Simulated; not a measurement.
# V_Al-V_O in Al2O3 (R-3c): charge-transition levels and formation energies, part 2 of 2

Wanted: the transition levels of a complex in Al2O3 (R-3c), from a cell of 80 host atoms with 1 Al and 1 O taken out.

Place-levels on PBEsol runs: charge-transition levels and formation energies with image-charge correction and potential alignment at the atomic sites.

So far. Step 3 (Levels against the band edges, PBEsol): Under PBEsol the gap is 6.03 eV, (+1/0) 0.26, (0/−1) 0.96, (−1/−2) 4.20 eV.

## Step 4: place-levels, LDA

Level of this step: place-levels on LDA runs: charge-transition levels and formation energies with image-charge correction and potential alignment at the atomic sites.

LDA on the same structure is run to see how far the result rests on the functional, though not on the errors that semilocal functionals share.

qm2_M1.lda/input.yaml reads:

```yaml
crystal:
  checkpoint: "../qm2_M1.relax.run"
  host: checkpoint
total_charge: -2
basis:
  ecutwfc: 420
  xc_grid: 2
hamiltonian:
  xc: lda
kpoints:
  mp_grid: { grid: [1, 1, 1], shift: [0.25, 0.25, 0.25] }
magnetization:
  spin_polarized: true
  initial_magnetization: 1
  spin_locking: { lock_magnetization: hard }
scf:
  occupations: { method: fermi_dirac, width: 0.01 }
  max_iter: 60
output:
  forces: true
  eigenvalues: true
  charged_corrections:
    epsilon: [3.3, 3.3, 3.26]
    static_epsilon: [9.72, 9.72, 11.81]
    defect_position: [0.525524, 0.35206, 0.448988]
checkpoint:
  write: "../qm2_M1.lda.run"
  compress: false
  write_wavefunctions: false
  write_every: 100000
```

Wall time 27 s (4 threads of Arm Neoverse V2, shared host); peak memory 2 GiB; 1.7 min of CPU time.

levels.lda.yaml reads:

```yaml
host:
  run: host.lda.run
states: [qm2_M1.lda.run, qm1.lda.run, qm1_M2.lda.run, q0_M1.lda.run, qp1.lda.run, qp1_M2.lda.run]
geometry_from:
  qm2_M1.lda.run: qm2_M1.relax.run
  qm1.lda.run: qm1.relax.run
  qm1_M2.lda.run: qm1_M2.relax.run
  q0_M1.lda.run: q0_M1.relax.run
  qp1.lda.run: qp1.relax.run
  qp1_M2.lda.run: qp1_M2.relax.run
  host.lda.run: host.relax.run
chemical_potentials:
  Al:
    energy: -512.883432
    dataset: <sha256 of the dataset>
  O:
    energy: -552.351713
    dataset: "<sha256 of the dataset>"
```

On the command line:

```console
dft place-levels levels.lda.yaml -- --threads 4 --pin off --max-ram 6594MiB
```

Numbers of over 12 decimals in the logs are rounded to 6 here.

Log:

```text
(+1/0) 0.237 eV above the valence edge, 5.837 eV under the conduction edge
(0/-1) 0.939 eV above the valence edge, 5.135 eV under the conduction edge
(-1/-2) 4.414 eV above the valence edge, 1.659 eV under the conduction edge
formation energy of charge +1: +12.975 eV with the Fermi level at the valence edge
formation energy of charge 0: +13.212 eV with the Fermi level at the valence edge
formation energy of charge -1: +14.151 eV with the Fermi level at the valence edge
formation energy of charge -2: +18.565 eV with the Fermi level at the valence edge
  edges by lda, gap 6.074 eV; the host is sampled to repeats of 9.55 Å
[... the lines on each state left out ...]
```

Wall time 0.35 s (4 threads).

Under LDA the gap is 6.07 eV, (+1/0) 0.24, (0/−1) 0.94, (−1/−2) 4.41 eV; the stage before (PBEsol) gave a gap of 6.03 eV and levels within 0.21 eV of these.

## Step 5: A changed set-up

The levels are placed again with one choice changed, to see how much they rest on it.

levels.try0.yaml is levels.point.yaml with these lines changed:

```diff
+epsilon: 1.0001
+static_epsilon: 1.0001
```

On the command line:

```console
dft place-levels levels.try0.yaml -- --threads 4 --pin off --max-ram 6594MiB
```

Log:

```text
(+1/0) 0.000 eV above the valence edge (-1.118 eV without the band-filling correction), 6.028 eV under the conduction edge
(0/-1) 2.341 eV above the valence edge, 3.687 eV under the conduction edge
(-1/-2) 6.594 eV above the valence edge (+8.334 eV without the band-filling correction), in the conduction band
formation energy of charge +1: +12.368 eV with the Fermi level at the valence edge
formation energy of charge 0: +12.368 eV with the Fermi level at the valence edge
formation energy of charge -1: +14.709 eV with the Fermi level at the valence edge
formation energy of charge -2: +21.302 eV with the Fermi level at the valence edge
  edges by pbesol, gap 6.028 eV; the host is sampled to repeats of 9.55 Å
[... the lines on each state left out ...]
```

Run time: 0.34 s. Hardware: 4 threads of Arm Neoverse V2, shared host.

The change: no screening of the image charge.

Levels in eV above the valence top; the changed ones are not the defect's:

```
           gap (eV)  (+1/0)  (0/−1)  (−1/−2)
  changed      6.03    0.00    2.34     6.59
as set up      6.03    0.26    0.96     4.20
```

The largest shift is 2.39 eV, band-filling terms included.

## Step 6: Cost and result

Levels between neighbouring charges, in eV above each run's own valence top:

```
                                     gap (eV)  (+1/0)  (0/−1)  (−1/−2)  CPU time a state at this stage (restarts are quicker than cold starts)
                  PBEsol, (¼, ¼, ¼)      6.03    0.26    0.96     4.20                                                                    72 s
LDA on PBEsol structures, (¼, ¼, ¼)      6.07    0.24    0.94     4.41                                                                 1.8 min
```

## Step 7: Outcome

| Property | Result |
| --- | --- |
| gap of the host | 6.03 eV (PBEsol) |
| level (plus 1/0) | 0.26 eV above the valence top |
| level (0/minus 1) | 0.96 eV above the valence top |
| level (minus 1/minus 2) | 4.20 eV above the valence top |
| lowest of the charges placed, just above the valence top (0.02 eV) | +1 |
| lowest of the charges placed, just below the conduction bottom (0.02 eV) | −2 |
| lowest formation energy at mid-gap of the charges run, Al-rich | 5.16 eV |
| lowest formation energy at mid-gap of the charges run, O-rich | 2.58 eV |

Of the charges placed (−2, −1, 0 and +1), the lowest changes at 0.26 eV (+1/0), 0.96 eV (0/−1) and 4.20 eV (−1/−2) above the valence top, in a gap of 6.03 eV. (+1/0) lies nearer to a band edge than the share of the finite-size correction in it (0.26 eV), and that correction holds for a localised charge alone. Charges above +1 and below −2 were not placed, so these runs say nothing of levels that involve them. States placed: +1 at 2 μB and 0 μB; 0 at 1 μB; −1 at 0 μB and 2 μB; −2 at 1 μB. Other spin states or structures, where not listed, weren't placed. Corrections reach 1.7 eV, so the cell is small for these charges and their levels are rough. Keep in mind: one k-point off the zone centre stands for the whole zone; PBEsol makes the gap too small and tends to spread out bound carriers; where a gas molecule sets a chemical potential or the host's formation energy, its binding is uncorrected.

Computed beside measured:

```
                                                                                                 quantity  measured           PBEsol              LDA
band gap (least gap of the host; the measured gap is an optical one, which needn't be the least gap) (eV)       8.7  6.03 (-2.67 eV)  6.07 (-2.63 eV)
```

Measured values from pmc:5906618 (2018).

Verdict: For the band gap, of the levels listed nearest comes LDA (-2.63 eV, a clear miss) and farthest PBEsol (-2.67 eV, a clear miss). Local and semilocal functionals usually give gaps below the measured ones. An optical gap can lie under the band gap by the exciton's binding. Zero-point and thermal motion shift the measured gap.

[Logs are printed without paths, hosts, clocks, repeated set-up lines and the standing remarks that a program may print on its own settings, such as how far it seeks lower states.]

[Hosts, paths, dates, database ids (printed as entryN), source tags and the programs' standing remarks are cut or masked in the printed files.]

[Where a table of states has a column of steps, it counts the stored structures, which are thinned; the runs took as many ionic steps or more.]

[A defect's name tells the site on which it was built; relaxed atoms can leave that site.]

[For some hosts the program warned that the k-mesh of the response run may be too coarse for force constants and the static dielectric constant; such warnings are not shown here.]
